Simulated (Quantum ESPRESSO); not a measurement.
**Easy axis of HRh with Quantum ESPRESSO**

Aim: the energy of HRh with its moments along several crystal axes.

Calculated with Quantum ESPRESSO 7.5; PBE; plane waves with PseudoDojo 0.4.1 SR PBE standard potentials, then spin–orbit coupling on the fully relativistic files of the same set.

## Step 1: Starting point

The structure is cubic, space group Fm-3m (No. 225). Conventional cell: a = 4.025 Å, b = 4.025 Å, c = 4.025 Å, α = 90.00°, β = 90.00°, γ = 90.00°. Nearest to H lie 6 Rh at 2.01 Å. Nearest to Rh lie 6 H at 2.01 Å. Farther neighbours are not listed.

The cell comes from Materials Project 2023-11-01, a database of computed structures, and need not be the stable phase.

The settings of this session are cheaper than careful work needs (see the inputs), so it shows what such settings give, not the properties of the crystal.

## Step 2: Collinear run on scalar-relativistic files

pw.in reads:

```
&CONTROL
  calculation = 'scf'
  prefix = 'pwscf'
  outdir = './tmp'
  pseudo_dir = './pseudo'
  disk_io = 'low'
/
&SYSTEM
  ibrav = 0
  celldm(1) = 8
  nat = 2
  ntyp = 2
  ecutwfc = 66
  nbnd = 16
  occupations = 'smearing'
  smearing = 'fd'
  degauss = 0.00367493
  nspin = 2
  starting_magnetization(1) = 0
  starting_magnetization(2) = 0.0588
/
&ELECTRONS
  conv_thr = 4d-11
  electron_maxstep = 150
  mixing_beta = 0.3
  diagonalization = 'paro'
/
ATOMIC_SPECIES
H       1.0080 H.upf
Rh    102.9055 Rh.upf
CELL_PARAMETERS alat
   0.0000000000000    0.4753792397744    0.4753792397744
   0.4753792397744    0.0000000000000    0.4753792397744
   0.4753792397744    0.4753792397744    0.0000000000000
ATOMIC_POSITIONS crystal
H       0.5000000000    0.5000000000    0.5000000000
Rh      0.0000000000    0.0000000000    0.0000000000
K_POINTS automatic
12 12 12 0 0 0
```

On the command line:

```
> OMP_NUM_THREADS=1 mpirun -n 4 pw.x -nk 4 -in pw.in > pw.out
```

Log:

```text
Program PWSCF v.7.5 starts

     Message from routine setup:
     using ibrav=0 with symmetry is DISCOURAGED, use correct ibrav instead

     K-points division:     npool     =       4
     Subspace diagonalization in iterative solution of the eigenvalue problem:

     G-vector sticks info
     --------------------
     sticks:   dense  smooth     PW     G-vecs:    dense   smooth      PW
     Sum         517     517    163                 7823     7823    1459

     Using Slab Decomposition

     bravais-lattice index     =            0
     lattice parameter (alat)  =       8.0000  a.u.
     unit-cell volume          =     110.0071 (a.u.)^3
     number of atoms/cell      =            2
     number of atomic types    =            2
     number of electrons       =        18.00
     number of Kohn-Sham states=           16
     kinetic-energy cutoff     =      66.0000  Ry
     charge density cutoff     =     264.0000  Ry
     scf convergence threshold =      4.0E-11
     mixing beta               =       0.3000
     number of iterations used =            8  plain     mixing
     Exchange-correlation= PBE
                           (   1   4   3   4   0   0   0)

     celldm(1)=   8.000000  celldm(2)=   0.000000  celldm(3)=   0.000000
     celldm(4)=   0.000000  celldm(5)=   0.000000  celldm(6)=   0.000000

     crystal axes: (cart. coord. in units of alat)
               a(1) = (   0.000000   0.475379   0.475379 )
               a(2) = (   0.475379   0.000000   0.475379 )
               a(3) = (   0.475379   0.475379   0.000000 )

     reciprocal axes: (cart. coord. in units 2 pi/alat)
               b(1) = ( -1.051792  1.051792  1.051792 )
               b(2) = (  1.051792 -1.051792  1.051792 )
               b(3) = (  1.051792  1.051792 -1.051792 )

     PseudoPot. # 1 for H  read from file:
     H.upf
     Pseudo is Norm-conserving, Zval =  1.0
     Generated using ONCVPSP code by D. R. Hamann
     Using radial grid of 1166 points,  3 beta functions with:
                l(1) =   0
                l(2) =   0
                l(3) =   1

     PseudoPot. # 2 for Rh read from file:
     Rh.upf
     Pseudo is Norm-conserving + core correction, Zval = 17.0
     Generated using ONCVPSP code by D. R. Hamann
     Using radial grid of 1568 points,  6 beta functions with:
                l(1) =   0
                l(2) =   0
                l(3) =   1
                l(4) =   1
                l(5) =   2
                l(6) =   2

     atomic species   valence    mass     pseudopotential
     H                 1.00     1.00800     H ( 1.00)
     Rh               17.00   102.90550     Rh( 1.00)

     Starting magnetic structure
     atomic species   magnetization
     H               0.000
     Rh              0.059

     48 Sym. Ops., with inversion, found

   Cartesian axes

     site n.     atom                  positions (alat units)
         1        H      tau(   1) = (   0.4753792   0.4753792   0.4753792  )
         2        Rh     tau(   2) = (   0.0000000   0.0000000   0.0000000  )

     number of k points=    72  Fermi-Dirac smearing, width (Ry)=  0.0037
                       cart. coord. in units 2pi/alat
        k(    1) = (   0.0000000   0.0000000   0.0000000), wk =   0.0005787
        k(    2) = (   0.0876493   0.0876493  -0.0876493), wk =   0.0046296
        k(    3) = (   0.1752986   0.1752986  -0.1752986), wk =   0.0046296
        k(    4) = (   0.2629480   0.2629480  -0.2629480), wk =   0.0046296
        k(    5) = (   0.3505973   0.3505973  -0.3505973), wk =   0.0046296
        [... 67 further k-points ...]

     Dense  grid:     7823 G-vectors     FFT dimensions: (  27,  27,  27)

     Generating pointlists ...
     new r_m :   0.1961 (alat units)  1.5688 (a.u.) for type    1
     new r_m :   0.1961 (alat units)  1.5688 (a.u.) for type    2

     Initial potential from superposition of free atoms

     starting charge      17.9994, renormalised to      18.0000
     Starting wfcs are   11 randomized atomic wfcs +    5 random wfcs

     Self-consistent Calculation

     iteration #  1     ecut=    66.00 Ry     beta= 0.30
     ParO style diagonalization
     ethr =  1.00E-02,  avg # of iterations =  5.5

     Threshold (ethr) on eigenvalues was too large:
     Diagonalizing with lowered threshold

     ParO style diagonalization
     ethr =  6.78E-04,  avg # of iterations =  2.1

     total energy              =    -235.70972718 Ry
     estimated scf accuracy    <       0.12200443 Ry

     total magnetization       =     0.67 Bohr mag/cell
     absolute magnetization    =     0.69 Bohr mag/cell

     iteration #  2     ecut=    66.00 Ry     beta= 0.30
     ParO style diagonalization
     ethr =  6.78E-04,  avg # of iterations =  2.7

     total energy              =    -235.72410688 Ry
     estimated scf accuracy    <       0.00615811 Ry

     total magnetization       =     0.66 Bohr mag/cell
     absolute magnetization    =     0.69 Bohr mag/cell

     iteration #  3     ecut=    66.00 Ry     beta= 0.30
     ParO style diagonalization
     ethr =  3.42E-05,  avg # of iterations =  3.2

     total energy              =    -235.72508210 Ry
     estimated scf accuracy    <       0.00121070 Ry

     total magnetization       =     0.63 Bohr mag/cell
     absolute magnetization    =     0.66 Bohr mag/cell

     [... further iterations left out ...]

     iteration # 12     ecut=    66.00 Ry     beta= 0.30
     ParO style diagonalization
     ethr =  1.35E-11,  avg # of iterations =  4.3

     total energy              =    -235.72572055 Ry
     estimated scf accuracy    <          1.4E-09 Ry

     total magnetization       =     0.20 Bohr mag/cell
     absolute magnetization    =     0.21 Bohr mag/cell

     iteration # 13     ecut=    66.00 Ry     beta= 0.30
     ParO style diagonalization
     ethr =  7.73E-12,  avg # of iterations =  4.4

     total energy              =    -235.72572060 Ry
     estimated scf accuracy    <          1.1E-10 Ry

     total magnetization       =     0.20 Bohr mag/cell
     absolute magnetization    =     0.21 Bohr mag/cell

     iteration # 14     ecut=    66.00 Ry     beta= 0.30
     ParO style diagonalization
     ethr =  5.96E-13,  avg # of iterations =  4.4

     total energy              =    -235.72572060 Ry
     estimated scf accuracy    <          5.0E-11 Ry

     total magnetization       =     0.20 Bohr mag/cell
     absolute magnetization    =     0.21 Bohr mag/cell

     iteration # 15     ecut=    66.00 Ry     beta= 0.30
     ParO style diagonalization
     ethr =  2.80E-13,  avg # of iterations =  4.3

     Magnetic moment per site  (integrated on atomic sphere of radius R)
     atom   1 (R=0.196)  charge=  1.3094  magn= -0.0029
     atom   2 (R=0.196)  charge= 12.7976  magn=  0.1696

     End of self-consistent calculation

     Number of k-points >= 100: set verbosity='high' to print the bands.

     the Fermi energy is    19.9656 ev

!    total energy              =    -235.72572060 Ry
     estimated scf accuracy    <          2.6E-11 Ry
     smearing contrib. (-TS)   =      -0.00131597 Ry
     internal energy E=F+TS    =    -235.72440463 Ry

     The total energy is F=E-TS. E is the sum of the following terms:
     one-electron contribution =     -59.03110534 Ry
     hartree contribution      =      41.59346114 Ry
     xc contribution           =     -38.60641192 Ry
     ewald contribution        =    -179.68034851 Ry

     total magnetization       =     0.20 Bohr mag/cell
     absolute magnetization    =     0.21 Bohr mag/cell

     convergence has been achieved in  15 iterations

=------------------------------------------------------------------------------=
   JOB DONE.
=------------------------------------------------------------------------------=
```

It took 25 s on 4 MPI ranks of Arm Neoverse V1, shared host; peak memory 0.22 GiB; 99 s of CPU time.

Spin moment in the atom's sphere by atom:

| atom | spin moment in the atom's sphere (μB) |
| --- | --- |
| H1 | -0.003 |
| Rh2 | 0.170 |

Read from the output:

```yaml
smearing_term_ts: 0.01790 eV
magnetization: 0.198 μB
absolute_magnetization: 0.21 μB
final_state: ferromagnetic
```

## Step 3: One pass along [001] on 16×16×16

Each pass runs in a folder of its own that holds a copy of a collinear save from that input. The collinear spin density is turned to the axis, and its potential is diagonalised once with spin–orbit coupling on fully relativistic PseudoDojo files; the sums over occupied states, with the smearing term, are then compared.

pass.in reads:

```
&CONTROL
  calculation = 'nscf'
  prefix = 'pwscf'
  outdir = './tmp'
  pseudo_dir = './pseudo_fr'
  disk_io = 'nowf'
/
&SYSTEM
  ibrav = 0
  celldm(1) = 8
  nat = 2
  ntyp = 2
  ecutwfc = 66
  nbnd = 30
  occupations = 'smearing'
  smearing = 'fd'
  degauss = 0.00367493
  noncolin = .true.
  lspinorb = .true.
  lforcet = .true.
  starting_magnetization(1) = 0
  angle1(1) = 0
  angle2(1) = 0
  starting_magnetization(2) = 0.0588
  angle1(2) = 0
  angle2(2) = 0
/
&ELECTRONS
  conv_thr = 4d-11
  electron_maxstep = 150
  mixing_beta = 0.3
  diagonalization = 'paro'
  startingpot = 'file'
  startingwfc = 'random'
  diago_thr_init = 1d-09
  diago_full_acc = .true.
/
ATOMIC_SPECIES
H       1.0080 H.upf
Rh    102.9055 Rh.upf
CELL_PARAMETERS alat
   0.0000000000000    0.4753792397744    0.4753792397744
   0.4753792397744    0.0000000000000    0.4753792397744
   0.4753792397744    0.4753792397744    0.0000000000000
ATOMIC_POSITIONS crystal
H       0.5000000000    0.5000000000    0.5000000000
Rh      0.0000000000    0.0000000000    0.0000000000
K_POINTS automatic
16 16 16 0 0 0
```

On the command line:

```
> OMP_NUM_THREADS=1 mpirun -n 4 pw.x -nk 4 -in pass.in > pass.out
```

Log:

```text
[banner, memory and clock lines left out]
Program PWSCF v.7.5 starts

     Fixed quantization axis for GGA:     0.000000    0.000000    1.000000
     Message from routine setup:
     using ibrav=0 with symmetry is DISCOURAGED, use correct ibrav instead

     bravais-lattice index     =            0
     lattice parameter (alat)  =       8.0000  a.u.
     unit-cell volume          =     110.0071 (a.u.)^3
     number of atoms/cell      =            2
     number of atomic types    =            2
     number of electrons       =        18.00
     number of Kohn-Sham states=           30
     kinetic-energy cutoff     =      66.0000  Ry
     charge density cutoff     =     264.0000  Ry
     Exchange-correlation= PBE
                           (   1   4   3   4   0   0   0)
     Noncollinear calculation with spin-orbit

     [... lines left out ...]
     PseudoPot. # 1 for H  read from file:
     H.upf
     Pseudo is Norm-conserving, Zval =  1.0

     PseudoPot. # 2 for Rh read from file:
     Rh.upf
     Pseudo is Norm-conserving + core correction, Zval = 17.0

     atomic species   valence    mass     pseudopotential
     H                 1.00     1.00800     H ( 1.00)
     Rh               17.00   102.90550     Rh( 1.00)

     16 Sym. Ops., with inversion, found

   Cartesian axes

     site n.     atom                  positions (alat units)
         1        H      tau(   1) = (   0.4753792   0.4753792   0.4753792  )
         2        Rh     tau(   2) = (   0.0000000   0.0000000   0.0000000  )

     number of k points=   349  Fermi-Dirac smearing, width (Ry)=  0.0037

     Number of k-points >= 100: set verbosity='high' to print them.

     Dense  grid:     7823 G-vectors     FFT dimensions: (  27,  27,  27)

     Generating pointlists ...
     new r_m :   0.1961 (alat units)  1.5688 (a.u.) for type    1
     new r_m :   0.1961 (alat units)  1.5688 (a.u.) for type    2
     Message from routine read_rhog:
     some spin components not found

 -----------
Spin angles Theta, Phi (degree) =   0.0000  0.0000
 -----------

     The potential is recalculated from file :
     [... lines left out ...]
     Starting wfcs are random

     Band Structure Calculation
     ParO style diagonalization

     ethr =  1.00E-09,  avg # of iterations = 22.1

     End of band structure calculation

     Number of k-points >= 100: set verbosity='high' to print the bands.

     the Fermi energy is    19.9856 ev
     (compare with:    19.9656 eV, computed in scf)
```

The job ended after 78 s (4 MPI ranks; peak memory 0.21 GiB).

## Step 4: One pass along [111] on 16×16×16

Edit pass.in of step 3 so:

```diff
@@ -21,7 +21,7 @@
   starting_magnetization(1) = 0
-  angle1(1) = 0
-  angle2(1) = 0
+  angle1(1) = 54.7356
+  angle2(1) = 45
   starting_magnetization(2) = 0.0588
-  angle1(2) = 0
-  angle2(2) = 0
+  angle1(2) = 54.7356
+  angle2(2) = 45
 /
```

Log:

```text
     [... lines left out ...]
Program PWSCF v.7.5 starts
     [... lines left out ...]
     number of atoms/cell      =            2
     [... lines left out ...]
     number of electrons       =        18.00
     number of Kohn-Sham states=           30
     kinetic-energy cutoff     =      66.0000  Ry
     charge density cutoff     =     264.0000  Ry
     [... lines left out ...]
     Noncollinear calculation with spin-orbit
     [... lines left out ...]
     12 Sym. Ops., with inversion, found
     [... lines left out ...]
     number of k points=   417  Fermi-Dirac smearing, width (Ry)=  0.0037
     [... lines left out ...]
Spin angles Theta, Phi (degree) =  54.7356 45.0000
     [... lines left out ...]
     the Fermi energy is    19.9856 ev
     (compare with:    19.9656 eV, computed in scf)
```

Wall time 94 s (4 MPI ranks); peak memory 0.21 GiB.

## Step 5: One pass along [110] on 16×16×16

Edit pass.in of step 4 so:

```diff
@@ -21,6 +21,6 @@
   starting_magnetization(1) = 0
-  angle1(1) = 54.7356
+  angle1(1) = 90
   angle2(1) = 45
   starting_magnetization(2) = 0.0588
-  angle1(2) = 54.7356
+  angle1(2) = 90
   angle2(2) = 45
```

Log:

```text
     [... lines left out ...]
Program PWSCF v.7.5 starts
     [... lines left out ...]
     number of atoms/cell      =            2
     [... lines left out ...]
     number of electrons       =        18.00
     number of Kohn-Sham states=           30
     kinetic-energy cutoff     =      66.0000  Ry
     charge density cutoff     =     264.0000  Ry
     [... lines left out ...]
     Noncollinear calculation with spin-orbit
     [... lines left out ...]
      8 Sym. Ops., with inversion, found
     [... lines left out ...]
     number of k points=   621  Fermi-Dirac smearing, width (Ry)=  0.0037
     [... lines left out ...]
Spin angles Theta, Phi (degree) =  90.0000 45.0000
     [... lines left out ...]
     the Fermi energy is    19.9856 ev
     (compare with:    19.9656 eV, computed in scf)
```

Run time: 2.3 min. Hardware: 4 MPI ranks; peak memory 0.21 GiB; 9.3 min of CPU time.

## Step 6: The smearing term

The sum of energies times occupations is what pw.x prints as eband (for fewer than 100 k points). With Fermi–Dirac smearing the quantity to compare holds −TS as well, computed here from the energies and weights in the run's XML file (meV a cell, from the first axis, mesh 16×16×16):

| axis | plain sum | −TS | free energy |
| --- | --- | --- | --- |
| [001] | 0.0000 | 0.0000 | 0.0000 |
| [111] | -0.0014 | 0.0012 | -0.0002 |
| [110] | -0.0010 | 0.0008 | -0.0002 |

## Step 7: The axes together

A pass yields neither state nor moment: for the force theorem these columns are the collinear run's. Anisotropy, by row:

| way | mesh | axis | state | energy less the first axis' (meV a primitive cell) | largest spin moment (μB) | CPU time (s) |
| --- | --- | --- | --- | --- | --- | --- |
| force theorem | 16x16x16 | [001] | ferromagnetic | 0 | 0.1696 | 311.8 |
| force theorem | 16x16x16 | [111] | ferromagnetic | 0 | 0.1696 | 374.6 |
| force theorem | 16x16x16 | [110] | ferromagnetic | 0 | 0.1696 | 559.8 |

## Step 8: What came out

```
state                                         : ferromagnetic
largest spin moment                           : 0.170 μB
easy axis of those tried, on this mesh        : not resolved
energy along [111] less [001] (force theorem) : -2.2e-4 meV a primitive cell, -0.0022 MJ/m³
```

On 16×16×16, leaving out the smearing term would shift a difference by 0.0012 meV, against 2.2e-4 meV for the largest. Differences this small usually change with the mesh, so the easy axis is taken as not resolved. One mesh cannot show that the size is converged, and with itinerant moments even the sign can change with the mesh. Shape anisotropy is not included. The moments were started parallel in the primitive cell; if the crystal orders otherwise, its anisotropy is another. The cutoff lies under the 88 Ry that these files are usually run at.

[Logs and program files are shortened in this print: banners, set-up blocks, solver, clock and traceback lines can be left out without a mark of their own.]

[Logs are printed without paths, hosts, clocks, repeated set-up lines and the standing remarks that a program may print on its own settings, such as how far it seeks lower states.]

[Hosts, paths, dates, database ids (printed as entryN), source tags and the programs' standing remarks are cut or masked in the printed files.]

[Where a cell is said to come from a database of computed structures, the database is the Materials Project.]
